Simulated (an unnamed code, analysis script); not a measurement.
# TlCrO2: anisotropy, cost against accuracy

Wanted: the easy axis, the anisotropy energy and the orbital moments of TlCrO2, with the cost of each level.

Program: the unnamed code. Level of theory: PBE with U = 3.5 eV on Cr d (ortho-atomic projectors), PAW set soft_1. Results are calculated unless marked as measured.

## (1) Set-up

Symmetry: P-3m1, No. 164, trigonal system. The conventional cell has a = 3.611 Å, b = 3.611 Å, c = 6.983 Å, α = 90.00°, β = 90.00°, γ = 120.00°. Nearest to Cr lie 6 O at 2.45 Å. Nearest to Tl lie 6 O at 3.04 Å. Nearest to O lie 3 Cr at 2.45 Å. Invented: TlCrTe2 (P-3m1) with O for Te. Farther neighbours and most contacts between anions are not listed.

The cell was made by swapping elements in a known structure type, so the compound is hypothetical in this form.

## (2) The collinear state

A collinear run comes first: it shows whether moments survive, and how large they are.

The input, input.yaml:

```yaml
crystal:
  lattice:
    - [3.610625, 0.0, 0.0]
    - [-1.805312, 3.126893, 0.0]
    - [0.0, 0.0, 6.983358]
  atoms:
    - { symbol: Cr, position: [0.0, 0.0, 0.5], spin: 3.0 }
    - { symbol: Tl, position: [0.0, 0.0, 0.0] }
    - { symbol: O, position: [0.66666667, 0.33333333, 0.68330262] }
    - { symbol: O, position: [0.33333333, 0.66666667, 0.31669738] }
magnetization:
  spin_polarized: true
kpoints:
  mp_grid: { grid: [6, 6, 3] }
hamiltonian:
  xc: pbe
  hubbard:
    projectors: ortho-atomic
    sites: [{ species: Cr, l: d, u_eff: 3.5 }]
  pseudopotentials: { kind: paw, paw: { folder: soft_1 } }
scf:
  occupations: { method: fermi_dirac, width: 0.05 }
  max_iter: 120
  convergence: { dr2_threshold: 1.0e-08 }
output:
  write_density: true
  write_potential: true
  elf: true
  volumetric_format: npy
```

Command:

```bash
$ dft run input.yaml --threads 4 --pin off --max-ram 8192MiB --backend cpu --events-out ev --progress --plain --runs-dir out
```

Numbers of over 12 decimals in the logs are rounded to 6 here.

Output:

```text
Engine: dft, aarch64-unknown-linux-gnu
Pseudopotentials: kind: paw
Pseudopotential: Cr, paw, valence charge 14, recommended cutoff 420 eV (normal), soft_1/Cr.paw
Pseudopotential: Tl, paw, valence charge 13, recommended cutoff 420 eV (normal), soft_1/Tl.paw
Pseudopotential: O, paw, valence charge 6, recommended cutoff 420 eV (normal), soft_1/O.paw
Functional definition: PBE
  parameter kappa = 0.804
  parameter beta = 0.066725
  exchange = pbe_x(kappa = kappa, mu = beta*pi^2/3)
  correlation = pbe_c(beta = beta)
Crystal: 4 atoms, lattice volume = 78.842 Å³
Basis set: ecut = 420 eV, 1535 PW (Γ)
Bands: 26, of which v1, the nominal top of the filled ones, is band 20 counted from 1 (19 counted from 0)
Symmetry: 12 space group operations
Space group: P-3m1 (ITA 164), of the structure as read, at distance tolerance 4.3e-5 Å
Magnetic group: BNS 164.85 (UNI 1315), of the structure as read, at distance tolerance 4.3e-5 Å
k-points: 17 of 108
Non-local potential: Cr, projectors of the file, l = 0: 3, l = 1: 2, l = 2: 3, l = 3: 1
Non-local potential: Tl, projectors of the file, l = 0: 2, l = 1: 2, l = 2: 2, l = 3: 1
Non-local potential: O, projectors of the file, l = 0: 2, l = 1: 2, l = 2: 1
PAW form: soft (Blöchl's): semilocal exchange-correlation on the pseudo side does not see the compensation charge
PAW one-centre angular grid: Cr, 590 points (default); XC on 64 Gauss nodes
PAW one-centre angular grid: Tl, 590 points (default); XC on 64 Gauss nodes
PAW one-centre angular grid: O, 110 points (default); XC on 64 Gauss nodes
Initial density: superposition of atomic densities (chi_scale 0.1, normalization cell, long waves kept (reshape's long-wave potential 0.74 eV rms))
Starting moments: Σ|m| = 3 μB on 1 of 4 sites
Initial wavefunctions: pseudopotential atomic-orbital guess
Functional: x = pbe(κ = 0.804, μ = 0.219515), c = pbe(β = 0.066725)
SCF iter   1: F=—  HF=-15954.979849 eV  |F-HF|=—  |Δ(HF+E_count)|=         —  Δρ=6.27e-2 (↑6.27e-2 ↓3.90e-2)  dr2=1.11e1  dr2_m=4.17e-1  M=2.986 μB ∫|m|=4.215 μB  β_m=1.00  ethr=3.10e-3  ⟨swp⟩=5.7  Hψ=3489  notcnv=0
preconditioner: auto → Kerker (q_TF=auto, 2.426 Å⁻¹)  [metal: Δε(μ)=0.079 eV  Ē_g=10.961 eV  σ=0.050 eV  W_gap=0.38  n_scr=22 (ndim 8)  ℏωp=23.3 eV  f_vac=0.004  D(μ)=2.35/eV (n_scr^D=22)]
spin=Collinear: Kerker preconditioning applied to the charge; magnetization (m = ρ↑ − ρ↓) channel mixes plain (no charge-response kernel on spin).
SCF iter   2: F=—  HF=-15954.543176 eV  |F-HF|=—  |Δ(HF+E_count)|=   4.37e-1  Δρ=2.19e-2 (↑2.19e-2 ↓1.78e-2)  dr2=3.25e0  dr2_m=1.61e-2  M=3.000 μB ∫|m|=4.314 μB  β_m=1.00  ethr=3.10e-3  ⟨swp⟩=2.1  Hψ=1747  notcnv=0  defer=24
preconditioner: auto → Resta (q_TF=auto, 2.426 Å⁻¹)  ε∞=5.4  [insulator: Δε(μ)=0.332 eV  Ē_g=11.063 eV  σ=0.050 eV  W_gap=0.55  n_scr=22 (ndim 8)  ℏωp=23.3 eV  f_vac=0.007  D(μ)=0.82/eV (n_scr^D=2)  ε∞_Penn≈5.4]
spin=Collinear: Resta preconditioning applied to the charge; magnetization (m = ρ↑ − ρ↓) channel mixes plain (no charge-response kernel on spin).
SCF iter   3: F=—  HF=-15954.475176 eV  |F-HF|=—  |Δ(HF+E_count)|=   6.80e-2  Δρ=1.60e-2 (↑1.60e-2 ↓1.10e-2)  dr2=7.30e-1  dr2_m=5.71e-2  M=3.000 μB ∫|m|=4.582 μB  β_m=1.00  ethr=3.10e-3  ⟨swp⟩=2.3  Hψ=1474  notcnv=0  defer=20
SCF iter   4: F=—  HF=-15954.472326 eV  |F-HF|=—  |Δ(HF+E_count)|=   2.85e-3  Δρ=5.85e-3 (↑5.55e-3 ↓5.85e-3)  dr2=2.32e-1  dr2_m=7.54e-4  M=3.000 μB ∫|m|=4.599 μB  β_m=1.00  ethr=1.87e-3  ⟨swp⟩=2.4  Hψ=1379  notcnv=0  defer=21
SCF iter   5: F=—  HF=-15954.509894 eV  |F-HF|=—  |Δ(HF+E_count)|=   3.76e-2  Δρ=4.73e-3 (↑4.73e-3 ↓2.76e-3)  dr2=2.56e-2  dr2_m=4.16e-3  M=3.000 μB ∫|m|=4.708 μB  β_m=1.00  ethr=5.96e-4  ⟨swp⟩=2.9  Hψ=1779  notcnv=0  defer=20
SCF iter   6: F=—  HF=-15954.552362 eV  |F-HF|=—  |Δ(HF+E_count)|=   4.25e-2  Δρ=3.41e-3 (↑3.41e-3 ↓8.98e-4)  dr2=1.74e-2  dr2_m=1.91e-3  M=3.000 μB ∫|m|=4.655 μB  β_m=0.30  ethr=6.57e-5  ⟨swp⟩=2.2  Hψ=1696  notcnv=0  defer=20
SCF iter   7: F=—  HF=-15954.577992 eV  |F-HF|=—  |Δ(HF+E_count)|=   2.56e-2  Δρ=1.22e-3 (↑1.22e-3 ↓5.07e-4)  dr2=2.26e-3  dr2_m=1.67e-4  M=3.000 μB ∫|m|=4.704 μB  β_m=1.00  ethr=4.47e-5  ⟨swp⟩=2.1  Hψ=1310  notcnv=0  defer=20
SCF iter   8: F=—  HF=-15954.590804 eV  |F-HF|=—  |Δ(HF+E_count)|=   1.28e-2  Δρ=3.83e-4 (↑3.83e-4 ↓3.19e-4)  dr2=2.22e-4  dr2_m=3.35e-5  M=3.000 μB ∫|m|=4.699 μB  β_m=0.30  ethr=5.80e-6  ⟨swp⟩=1.5  Hψ=974  notcnv=0  defer=20
SCF iter   9: F=—  HF=-15954.597958 eV  |F-HF|=—  |Δ(HF+E_count)|=   7.15e-3  Δρ=4.55e-4 (↑4.55e-4 ↓2.86e-4)  dr2=2.58e-4  dr2_m=4.73e-5  M=3.000 μB ∫|m|=4.695 μB  β_m=0.30  ethr=5.70e-7  ⟨swp⟩=2.0  Hψ=1510  notcnv=0  defer=20
SCF iter  10: F=—  HF=-15954.601527 eV  |F-HF|=—  |Δ(HF+E_count)|=   3.57e-3  Δρ=4.18e-4 (↑4.18e-4 ↓1.48e-4)  dr2=1.87e-4  dr2_m=4.11e-5  M=3.000 μB ∫|m|=4.694 μB  β_m=0.30  ethr=5.70e-7  ⟨swp⟩=2.1  Hψ=1160  notcnv=0  defer=20
[...]
SCF iter  14: F=—  HF=-15954.604923 eV  |F-HF|=—  |Δ(HF+E_count)|=   2.96e-4  Δρ=3.60e-4 (↑3.60e-4 ↓8.72e-5)  dr2=1.01e-4  dr2_m=3.33e-5  M=3.000 μB ∫|m|=4.695 μB  β_m=0.30  ethr=8.85e-8  ⟨swp⟩=1.6  Hψ=1075  notcnv=0  defer=20
SCF iter  15: F=—  HF=-15954.605085 eV  |F-HF|=—  |Δ(HF+E_count)|=   1.62e-4  Δρ=4.13e-4 (↑4.13e-4 ↓5.62e-5)  dr2=1.89e-4  dr2_m=3.22e-5  M=3.000 μB ∫|m|=4.693 μB  β_m=0.30  ethr=8.85e-8  ⟨swp⟩=1.0  Hψ=872  notcnv=0  defer=20
Mixer restart at iter 15: flushing history
spin-set hold released at iteration 15 (site moments' squared step at or under half its running peak, from the soft ceiling on): the magnetisation degrees of freedom join the quasi-Newton model from the next iteration; the mixer history was flushed
SCF iter  16: F=—  HF=-15954.605147 eV  |F-HF|=—  |Δ(HF+E_count)|=   6.15e-5  Δρ=8.15e-5 (↑8.15e-5 ↓7.55e-5)  dr2=8.93e-6  dr2_m=1.48e-6  M=3.000 μB ∫|m|=4.696 μB  β_m=0.35  ethr=8.85e-8  ⟨swp⟩=2.0  Hψ=1495  notcnv=0  defer=20
SCF iter  17: F=—  HF=-15954.605188 eV  |F-HF|=—  |Δ(HF+E_count)|=   4.13e-5  Δρ=1.39e-4 (↑1.39e-4 ↓2.93e-5)  dr2=2.12e-5  dr2_m=4.65e-6  M=3.000 μB ∫|m|=4.694 μB  β_m=0.55  ethr=2.29e-8  ⟨swp⟩=2.0  Hψ=1241  notcnv=0  defer=20
SCF iter  18: F=—  HF=-15954.605222 eV  |F-HF|=—  |Δ(HF+E_count)|=   3.40e-5  Δρ=3.46e-5 (↑3.46e-5 ↓1.25e-5)  dr2=1.41e-6  dr2_m=3.21e-7  M=3.000 μB ∫|m|=4.694 μB  β_m=0.78  ethr=2.29e-8  ⟨swp⟩=2.0  Hψ=1459  notcnv=0  defer=20
SCF iter  19: F=—  HF=-15954.605222 eV  |F-HF|=—  |Δ(HF+E_count)|=   4.72e-7  Δρ=1.90e-5 (↑1.90e-5 ↓8.14e-6)  dr2=4.66e-7  dr2_m=4.19e-8  M=3.000 μB ∫|m|=4.693 μB  β_m=0.75  ethr=3.62e-9  ⟨swp⟩=2.0  Hψ=1108  notcnv=0  defer=20
iter 20 met the thresholds in force, and the SCF goes on: an eigenvalue changes by 0.19 meV, over its tolerance of 0.16 meV (output.eigenvalues, Limitations)
SCF iter  20: F=-15954.605222 eV  HF=-15954.605222 eV  |F-HF|=2.10e-9  |Δ(HF+E_count)|=   2.27e-8  Δρ=4.09e-6 (↑3.08e-6 ↓4.09e-6)  dr2=6.97e-9  dr2_m=7.30e-9  M=3.000 μB ∫|m|=4.693 μB  β_m=0.88  ethr=2.56e-11  ⟨swp⟩=5.1  Hψ=2955  notcnv=0
SCF iter  21: F=-15954.605222 eV  HF=-15954.605222 eV  |F-HF|=3.77e-10  |Δ(HF+E_count)|=   8.01e-9  Δρ=2.02e-6 (↑2.02e-6 ↓5.19e-7)  dr2=2.06e-9  dr2_m=1.09e-9  M=3.000 μB ∫|m|=4.693 μB  ethr=1.79e-11  ⟨swp⟩=1.0  Hψ=2518  notcnv=0
SCF 1 converged in 21 iterations: F = -15954.605222 eV  dr2 = 2.06e-9
  greatest PAW one-centre occupation: 1.000 electrons in one spin orbital (limit 2), on the Cr atom at site 0 (counted from 0), in its partial waves of l = 0
the search or the solves at the SCF's close seem to have found levels that the self-consistency loop had missed (the run counts 1). By its estimate they hold under 1e-12 electrons; where the run keeps them, the occupations were computed again with them
SCF converged after 21 iterations
an eigenvalue changed by more than its tolerance at an iteration that met the thresholds in force, so the SCF went on 1 time: the last check found none over its tolerance
Magnetization: 3.0000 μB (21.0000 up, 18.0000 down)
Absolute magnetization: 4.6922 μB (∫|ρ↑−ρ↓|, with the PAW one-centre terms)
Spin contamination: 0.4640 ħ² per cell (⟨S²⟩ above its minimum at these occupations)
Per-site moments (μB) at R_I (Å): [(3.344845, 1.009076), (-0.00985677, 1.253672), (-0.398907, 1.009076), (-0.398907, 1.009076)]
Free energy (F): -15954.605222 eV
Harris-Foulkes:  -15954.605222 eV  (|F-HF|=3.77e-10)
Internal energy: -15954.604944 eV  (E = F + TS)
E sigma→0 (E₀):  -15954.605083 eV
Entropy (-TS):   -0.000278 eV (-0.070 meV/atom)
Fermi energy:    5.917700 eV
--- Per-component energies (eV) ---
  E_band       = -377.746315
  E_kinetic    = 880.421303
  E_local      = -3517.028052  (includes V_loc(G=0)·N_el)
  E_nonlocal   = 468.462545
  E_hartree    = 1416.790525
  E_xc         = -437.264528
  E_vxc        = -442.287116  (∫ρ·V_xc dr)
  E_hubbard    = 1.405643  (on-site DFT+U / exact-exchange correction)
  E_vhub       = -4.693766  (the Hubbard potential's part of the band-sum identity)
  E_paw        = -11728.924498  (= ΣΔE_a)
  E_vpaw       = -596.205073  (= ΣTr[D̂ρ^β])
  E_aug_tail   = 0.002345  (compensation charges beyond the density's cutoff)
  E_ewald      = -3038.470228
  E_smearing   = -0.000278  (= −TS)
  E_closure    = 0.000000  (closes the sum)
  Σ components = -15954.605222   (vs F -15954.605222, Δ=0.00e0)
--- Band table (eV; the first three rows and the last of 34) ---
  k-point 0 ↑: bands = [... 16 lower, 3.8642, 4.5995, 4.6182, 5.3051, 5.3051, 7.0956, 7.0956, 9.0628, ... 2 higher]
  k-point 1 ↑: bands = [... 16 lower, 3.8496, 4.4695, 5.3337, 5.3337, 5.5603, 7.0827, 7.0827, 7.7870, ... 2 higher]
  k-point 2 ↑: bands = [... 16 lower, 3.7694, 4.1538, 5.0367, 5.2571, 5.5273, 6.5422, 7.0531, 9.7027, ... 2 higher]
  k-point 16 ↓: bands = [... 16 lower, 4.2076, 4.8468, 8.3710, 8.3710, 9.9063, 10.0040, 10.0040, 10.3204, ... 2 higher]
Occupation matrices written to <dir>
```

The job ended after 4.9 s (4 threads of Arm Neoverse V1, shared host; peak memory 0.36 GiB).

The column dr2 measures how far the density is from self-consistency, as an energy; F and HF (Harris–Foulkes) agree once it is small.

Spin moment in the atom's sphere by atom:

| atom | spin moment in the atom's sphere (μB) |
| --- | --- |
| Cr1 | 3.34 |
| Tl2 | -0.01 |
| O3 | -0.40 |
| O4 | -0.40 |

Tables count atoms from 1; parts of the log count from 0.

The run ends ferromagnetic on the main sites, with smaller opposed moments on others, with a net moment of 3 μB a cell. With one Cr atom carrying the moment, parallel order of its images is forced by the cell, not found.

Spin density in the ac plane at fractional y = 0.000, with atoms of Cr and Tl within 0.2 Å of it.

Ten even steps from '_' (0.0 e/Å³) to '@' (5.0 e/Å³), each cell a mean:
```
____________________________
____________________________
____________________________
____________________________
____________________________
____________________________
____________________________
____________________________
____________________________
::..______________________..
++--..__________________::==
@@**::________________..--##
##++::__________________::++
--::____________________..::
..__________________________
____________________________
____________________________
____________________________
____________________________
____________________________
____________________________
____________________________
____________________________
____________________________
```
Columns run along a (3.6 Å), rows up along c (7.0 Å). Atoms in or near the plane, at fractional coordinates: Cr at (0.00, 0.50), Tl at (0.00, 0.00).

Valence density in the ac plane at fractional y = 0.000, with atoms of Cr and Tl within 0.2 Å of it. It is the smooth field of the valence electrons, not physical close to the nuclei.

Values in e/Å³, 24 rows by 14 columns, each cell a mean:
```
 6  5  3  1  0  0  0  0  0  0  1  2  3  5
 4  3  2  1  0  0  0  0  0  0  0  1  2  3
 1  1  1  0  0  0  0  0  0  0  0  0  1  1
 0  0  0  0  0  0  0  0  0  0  0  0  0  0
 0  0  0  0  0  0  0  0  0  0  0  0  0  0
 0  0  0  0  0  0  0  0  0  0  0  0  0  0
 0  0  0  0  0  0  0  0  0  0  0  0  0  0
 0  0  0  0  0  0  0  0  0  0  0  0  0  0
 1  0  0  0  0  0  0  0  0  0  0  0  0  0
 4  3  1  0  0  0  0  0  0  0  0  0  1  3
12  8  3  1  0  0  0  0  0  0  0  1  4  9
21 14  5  1  0  0  0  0  0  0  0  2  7 16
16 11  4  1  0  0  0  0  0  0  0  1  6 12
 5  4  1  0  0  0  0  0  0  0  0  1  2  4
 1  1  0  0  0  0  0  0  0  0  0  0  0  1
 0  0  0  0  0  0  0  0  0  0  0  0  0  0
 0  0  0  0  0  0  0  0  0  0  0  0  0  0
 0  0  0  0  0  0  0  0  0  0  0  0  0  0
 0  0  0  0  0  0  0  0  0  0  0  0  0  0
 0  0  0  0  0  0  0  0  0  0  0  0  0  0
 1  1  1  0  0  0  0  0  0  0  0  0  1  1
 3  2  1  1  0  0  0  0  0  0  0  1  2  2
 5  4  3  1  0  0  0  0  0  0  1  2  3  5
 7  5  3  2  1  0  0  0  0  0  1  2  4  6
```
Columns run along a (3.6 Å), rows up along c (7.0 Å). Atoms in or near the plane, at fractional coordinates: Cr at (0.00, 0.50), Tl at (0.00, 0.00).

ELF in the ac plane at fractional y = 0.000, with atoms of Cr and Tl within 0.2 Å of it. It is the smooth field of the valence electrons, not physical close to the nuclei.

Values, 24 rows by 14 columns, each cell a mean:
```
0.04 0.07 0.23 0.42 0.40 0.29 0.13 0.07 0.17 0.32 0.42 0.38 0.18 0.05
0.17 0.24 0.37 0.43 0.36 0.23 0.10 0.06 0.13 0.27 0.38 0.43 0.34 0.21
0.41 0.42 0.42 0.35 0.24 0.13 0.06 0.05 0.07 0.16 0.27 0.38 0.42 0.42
0.39 0.37 0.31 0.21 0.12 0.07 0.06 0.07 0.06 0.08 0.14 0.24 0.33 0.38
0.22 0.19 0.14 0.09 0.07 0.10 0.17 0.19 0.15 0.09 0.07 0.10 0.15 0.20
0.09 0.08 0.07 0.08 0.12 0.24 0.35 0.38 0.32 0.20 0.11 0.07 0.07 0.08
0.08 0.07 0.08 0.12 0.22 0.37 0.48 0.51 0.46 0.33 0.19 0.10 0.08 0.08
0.14 0.11 0.10 0.14 0.25 0.41 0.51 0.53 0.49 0.37 0.22 0.12 0.10 0.12
0.34 0.25 0.14 0.11 0.19 0.33 0.43 0.46 0.41 0.30 0.17 0.10 0.16 0.28
0.61 0.50 0.30 0.13 0.12 0.19 0.26 0.28 0.25 0.17 0.11 0.17 0.35 0.54
0.78 0.68 0.49 0.24 0.11 0.11 0.13 0.13 0.12 0.10 0.12 0.32 0.54 0.71
0.91 0.81 0.62 0.35 0.13 0.08 0.07 0.07 0.07 0.08 0.16 0.44 0.67 0.85
0.85 0.75 0.56 0.29 0.12 0.09 0.09 0.09 0.09 0.09 0.14 0.38 0.61 0.78
0.65 0.54 0.34 0.15 0.11 0.17 0.22 0.24 0.21 0.15 0.10 0.20 0.40 0.58
0.45 0.34 0.18 0.10 0.16 0.29 0.38 0.40 0.36 0.25 0.14 0.11 0.21 0.37
0.17 0.14 0.10 0.13 0.24 0.40 0.49 0.52 0.47 0.36 0.21 0.11 0.11 0.15
0.09 0.08 0.09 0.13 0.24 0.40 0.50 0.52 0.48 0.36 0.21 0.11 0.09 0.09
0.07 0.07 0.07 0.09 0.15 0.28 0.40 0.43 0.37 0.25 0.13 0.08 0.07 0.07
0.16 0.14 0.10 0.07 0.08 0.13 0.22 0.25 0.19 0.11 0.07 0.08 0.11 0.15
0.34 0.31 0.25 0.16 0.09 0.07 0.08 0.10 0.08 0.07 0.10 0.19 0.27 0.32
0.43 0.43 0.40 0.31 0.21 0.11 0.06 0.05 0.07 0.13 0.23 0.35 0.41 0.43
0.27 0.33 0.41 0.41 0.33 0.20 0.08 0.06 0.11 0.23 0.35 0.42 0.39 0.31
0.05 0.09 0.26 0.42 0.40 0.28 0.12 0.07 0.16 0.32 0.41 0.39 0.21 0.08
0.23 0.04 0.18 0.40 0.41 0.30 0.14 0.08 0.18 0.34 0.43 0.35 0.13 0.04
```
Columns run along a (3.6 Å), rows up along c (7.0 Å). Atoms in or near the plane, at fractional coordinates: Cr at (0.00, 0.50), Tl at (0.00, 0.00).

The folder named start holds the saved collinear state.

(Part 1 of 3 ends here.)

[Logs and program files are shortened in this print: banners, set-up blocks, solver, clock and traceback lines can be left out without a mark of their own.]

[Logs are printed without paths, hosts, clocks, repeated set-up lines and the standing remarks that a program may print on its own settings, such as how far it seeks lower states.]

[Hosts, paths, dates, database ids (printed as entryN), source tags and the programs' standing remarks are cut or masked in the printed files.]
